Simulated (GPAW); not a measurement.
# How PbS (Galena) absorbs and reflects light

Wanted: where PbS (Galena) starts to absorb, how strongly, and its refractive index. The cell comes from an older database entry, whose edges can differ from later determinations, mostly by under a per cent.

Main program and level: GPAW 26.7.0; DFT, PBE, plane-wave PAW (GPAW data sets), scalar-relativistic, RPA, optical limit.

The database entry behind the starting cell differs from later determinations by our own check (about 0.1 % short), so it need not match the best structure at ambient conditions.

**1. The starting structure**

It takes space group Fm-3m (No. 225, cubic). The conventional cell has a = 5.931 Å, b = 5.931 Å, c = 5.931 Å, α = 90.00°, β = 90.00°, γ = 90.00°. Nearest to Pb lie 6 S at 2.97 Å. Nearest to S lie 6 Pb at 2.97 Å. Farther neighbours and most contacts between anions are not listed.

As a file:

```xyz
2
Lattice="0.0000 2.9657 2.9657 2.9657 0.0000 2.9657 2.9657 2.9657 0.0000" Properties=species:S:1:pos:R:3 pbc="T T T"
Pb    0.0000    0.0000    0.0000
S     2.9657    2.9657    2.9657
```

**2. Dielectric function, RPA**

Local fields let the induced charge screen the field inside the cell, which as a rule lowers ε, most along directions where the density is uneven.

File df.py:

```python
from gpaw.response.df import DielectricFunction

df = DielectricFunction('full.gpw', frequencies={'type': 'nonlinear', 'domega0': 0.03, 'omega2': 8},
                        ecut=50,
                        eta=0.15,
                        nbands=36,
                        txt='df.txt')
for direction in ['x', 'z']:
    df.get_dielectric_function(xc='RPA', direction=direction, filename=f'df_{direction}.csv')
```

Started as:

```sh
OMP_NUM_THREADS=1 python df.py
```

Log:

```text
Using integrator: PointIntegrator
NonLinearFrequencyDescriptor(from 0.000 to 49.845 eV, 465 points)
Nonperiodic BCs:  [False False False]
Using integrator: PointIntegrator
NonLinearFrequencyDescriptor(from 0.000 to 49.845 eV, 465 points)
Nonperiodic BCs:  [False False False]

Calculating chi0 body with:
    Ground state adapter containing:
    Number of spins: 1
    Number of kpoints: 1000
    Number of irreducible kpoints: 47
    Number of completely occupied states: 10
    Number of partially occupied states: 10

    Linear response parametrization:
    q_c: [0.0, 0.0, 0.0]
    Number of frequency points: 465
    Planewave cutoff: 50.0
    Number of bands: 36
    Number of planewaves: 51
    Broadening (eta): 0.15

Integrating chi0 body.

Symmetries of q_c:
    Direct symmetries (Uq -> q): 48
    Indirect symmetries (TUq -> q): 0
In total 48 allowed symmetries.

47 groups of equivalent kpoints. 95.3% reduction.

Integral kind: spectral function

Calculating chi0 optical extensions with:
    Ground state adapter containing:
    Number of spins: 1
    Number of kpoints: 1000
    Number of irreducible kpoints: 47
    Number of completely occupied states: 10
    Number of partially occupied states: 10

    Linear response parametrization:
    Number of frequency points: 465
    Planewave cutoff: 50.0
    Number of bands: 36
    Number of planewaves: 51
    Broadening (eta): 0.15
Integrating chi0 head and wings.

Symmetries of q_c:
    Direct symmetries (Uq -> q): 48
    Indirect symmetries (TUq -> q): 0
In total 48 allowed symmetries.

47 groups of equivalent kpoints. 95.3% reduction.

Integral kind: spectral function wings
```

The job ended after 10 s (1 thread of Arm Neoverse V2, shared host; peak memory 0.28 GiB).

Read-outs, printed or worked out from the files:

- electronic dielectric constant ε∞, mean over x, y and z (by symmetry where fewer were run): 20.36
- main peak of Im epsilon, first axis: 2.761 eV

Values under the direct gap are tails of Lorentzian lines. Table of Im ε, E ∥ x or z by photon energy; read off at these points:

| photon energy (eV) | Im ε, E ∥ x or z |
| --- | --- |
| 0.000 | 0 |
| 0.250 | 4.99 |
| 0.305 | 5.93 |
| 0.500 | 2.62 |
| 0.750 | 1.34 |
| 1.000 | 2.08 |
| 1.250 | 5.92 |
| 1.500 | 4.72 |
| 1.750 | 7.97 |
| 2.000 | 10.4 |
| 2.250 | 14.5 |
| 2.500 | 21.9 |
| 2.750 | 31.9 |
| 3.000 | 25.3 |
| 3.250 | 15.6 |
| 3.500 | 15.1 |
| 3.750 | 17.3 |
| 3.893 | 20.2 |
| 4.000 | 18.0 |
| 4.250 | 8.62 |
| 4.500 | 6.27 |
| 4.750 | 5.19 |
| 5.000 | 4.95 |
| 5.250 | 5.02 |
| 5.500 | 4.01 |
| 5.750 | 4.01 |
| 6.000 | 3.12 |
| 6.250 | 2.69 |
| 6.500 | 2.48 |
| 6.750 | 2.51 |
| 7.000 | 2.48 |
| 7.250 | 2.75 |
| 7.500 | 2.36 |
| 7.750 | 2.07 |
| 8.000 | 1.84 |
| 8.250 | 2.08 |
| 8.500 | 2.49 |
| 8.750 | 2.29 |
| 9.000 | 2.08 |
| 9.250 | 2.01 |
| 9.500 | 1.87 |
| 9.750 | 1.95 |
| 10.000 | 1.62 |
| 10.250 | 1.46 |
| 10.500 | 1.62 |
| 10.750 | 1.49 |
| 11.000 | 1.25 |
| 11.250 | 1.53 |
| 11.500 | 1.24 |
| 11.750 | 1.09 |
| 12.000 | 1.25 |
| 12.250 | 1.39 |
| 12.500 | 1.27 |
| 12.750 | 1.29 |
| 13.000 | 1.48 |
| 13.250 | 0.977 |
| 13.500 | 0.854 |
| 13.750 | 0.791 |

Table of Re ε, E ∥ x or z by photon energy:

| photon energy (eV) | Re ε, E ∥ x or z |
| --- | --- |
| 0.0 | 20.4 |
| 0.5 | 14.3 |
| 1.0 | 18.2 |
| 1.5 | 18.7 |
| 2.0 | 21.1 |
| 2.5 | 22.3 |
| 3.0 | -1.33 |
| 3.5 | 0.167 |
| 4.0 | -8.83 |
| 4.5 | -6.51 |
| 5.0 | -3.18 |
| 5.5 | -3.05 |
| 6.0 | -2.73 |
| 6.5 | -1.66 |
| 7.0 | -0.945 |
| 7.5 | -1.21 |
| 8.0 | -0.669 |
| 8.5 | -0.334 |
| 9.0 | -0.626 |
| 9.5 | -0.545 |
| 10.0 | -0.665 |
| 10.5 | -0.313 |
| 11.0 | -0.262 |
| 11.5 | -0.454 |
| 12.0 | -0.0211 |
| 12.5 | -0.195 |
| 13.0 | -0.389 |
| 13.5 | -0.418 |

Table of reflectivity at normal incidence, E ∥ x or z by photon energy; read off at these points:

| photon energy (eV) | reflectivity at normal incidence, E ∥ x or z (%) |
| --- | --- |
| 0.00 | 40.6 |
| 0.50 | 34.3 |
| 1.00 | 38.7 |
| 1.50 | 39.9 |
| 2.00 | 44.4 |
| 2.50 | 51.4 |
| 3.00 | 58.4 |
| 3.10 | 59.1 |
| 3.50 | 48.9 |
| 4.00 | 63.3 |
| 4.16 | 68.3 |
| 4.50 | 63.4 |
| 5.00 | 49.5 |
| 5.50 | 50.3 |
| 6.00 | 50.7 |
| 6.50 | 41.9 |
| 7.00 | 32.8 |
| 7.44 | 36.6 |
| 7.50 | 36.5 |
| 8.00 | 29.6 |
| 8.50 | 25.4 |
| 9.00 | 28.7 |
| 9.50 | 27.5 |
| 9.89 | 30.8 |
| 10.00 | 30.2 |
| 10.50 | 23.7 |
| 11.00 | 23.1 |
| 11.50 | 27.6 |
| 12.00 | 17.9 |
| 12.50 | 21.5 |
| 13.00 | 25.2 |
| 13.25 | 34.8 |
| 13.50 | 30.8 |

Table of refractive index n and extinction k by photon energy:

| photon energy (eV) | n | k |
| --- | --- | --- |
| 0.0 | 4.51 | 0 |
| 0.5 | 3.80 | 0.344 |
| 1.0 | 4.27 | 0.244 |
| 1.5 | 4.36 | 0.541 |
| 2.0 | 4.72 | 1.10 |
| 2.5 | 5.17 | 2.11 |
| 3.0 | 3.46 | 3.65 |
| 3.5 | 2.77 | 2.74 |
| 4.0 | 2.37 | 3.80 |
| 4.5 | 1.12 | 2.79 |
| 5.0 | 1.16 | 2.13 |
| 5.5 | 0.997 | 2.01 |
| 6.0 | 0.841 | 1.85 |
| 6.5 | 0.814 | 1.52 |
| 7.0 | 0.923 | 1.34 |
| 7.5 | 0.849 | 1.39 |
| 8.0 | 0.803 | 1.15 |
| 8.5 | 1.04 | 1.19 |
| 9.0 | 0.879 | 1.18 |
| 9.5 | 0.836 | 1.12 |
| 10.0 | 0.738 | 1.10 |
| 10.5 | 0.818 | 0.991 |
| 11.0 | 0.712 | 0.877 |
| 11.5 | 0.659 | 0.942 |
| 12.0 | 0.784 | 0.797 |
| 12.5 | 0.738 | 0.860 |
| 13.0 | 0.757 | 0.980 |
| 13.5 | 0.516 | 0.827 |

The Im ε, E ∥ x or z has structure finer than the step of the table below, so its rows give means over 0.5 eV, whole bins alone (the curve runs from 0 to 14.0 eV). Peaks (eV: height): without local fields 0.30: 6.02, 2.74: 35.2, 3.85: 22.0; with local fields 0.30: 5.93, 2.78: 32.0, 3.89: 20.2.

Values under the direct gap are tails of Lorentzian lines. The Im ε, E ∥ x or z by photon energy; means over each step:

| photon energy (eV) | without local fields | with local fields |
| --- | --- | --- |
| 0.5 | 3.26 | 3.20 |
| 1.0 | 2.84 | 2.67 |
| 1.5 | 6.27 | 5.84 |
| 2.0 | 12.1 | 11.1 |
| 2.5 | 24.9 | 22.1 |
| 3.0 | 26.4 | 24.8 |
| 3.5 | 16.6 | 15.1 |
| 4.0 | 16.7 | 15.9 |
| 4.5 | 6.76 | 6.46 |
| 5.0 | 5.51 | 5.00 |
| 5.5 | 4.56 | 4.22 |
| 6.0 | 3.48 | 3.21 |
| 6.5 | 2.93 | 2.53 |
| 7.0 | 3.18 | 2.55 |
| 7.5 | 3.03 | 2.41 |
| 8.0 | 2.76 | 1.90 |
| 8.5 | 3.55 | 2.40 |
| 9.0 | 3.00 | 2.11 |
| 9.5 | 2.80 | 1.92 |
| 10.0 | 2.25 | 1.65 |
| 10.5 | 2.18 | 1.57 |
| 11.0 | 1.86 | 1.35 |
| 11.5 | 1.53 | 1.26 |
| 12.0 | 1.57 | 1.25 |
| 12.5 | 1.24 | 1.31 |
| 13.0 | 0.868 | 1.31 |
| 13.5 | 0.689 | 0.863 |

At chosen wavelengths:

| wavelength (nm) | n | k | R (%) | 1/α |
| --- | --- | --- | --- | --- |
| 1064 | 4.44 | 0.495 | 40.4 | 171 nm |
| 800 | 4.45 | 0.584 | 40.8 | 109 nm |
| 633 | 4.66 | 1.043 | 43.7 | 48 nm |
| 405 | 3.21 | 3.675 | 58.9 | 8.8 nm |
| 365 | 2.63 | 2.686 | 48.4 | 11 nm |
| 308 | 2.22 | 3.838 | 64.6 | 6.4 nm |
| 193 | 0.81 | 1.565 | 43.4 | 9.8 nm |

Below the direct gap, k and the depth come from the tails of the Lorentzian lines, not from transitions.

**3. Summary of results**

| Property | Result |
| --- | --- |
| electronic dielectric constant ε∞, mean over x, y and z (by symmetry where fewer were run) (RPA) | 20.4 |
| main peak of Im epsilon, first axis | 2.76 eV |

At this level (PBE, RPA) PbS has ε∞ = 20.4 and n = 4.06 at 1550 nm, and Im ε peaks at 2.8 eV. Local fields change the static value along x from 21.80 to 20.36 (-7 %). Distinct maxima of Im ε, read by a parabola through the highest points, lie at 0.31 eV (6.0), 1.28 eV (6.1), 2.76 eV (32) and 3.89 eV (20). Excitons and phonon-assisted transitions are missing; PBE gaps are as a rule too small, which pulls the onset down and ε∞ up, while the missing spin-orbit coupling works the other way with such heavy atoms. Spin-orbit coupling is left out although heavy atoms are present. The sum runs over mesh points, so small or evenly spaced maxima can still be ripples of the mesh.

[Machine, clock and banner lines and Python warnings are left out of the logs.]

[Logs are printed without paths, hosts, clocks, repeated set-up lines and the standing remarks that a program may print on its own settings, such as how far it seeks lower states.]

[Hosts, paths, dates, database ids (printed as entryN), source tags and the programs' standing remarks are cut or masked in the printed files.]
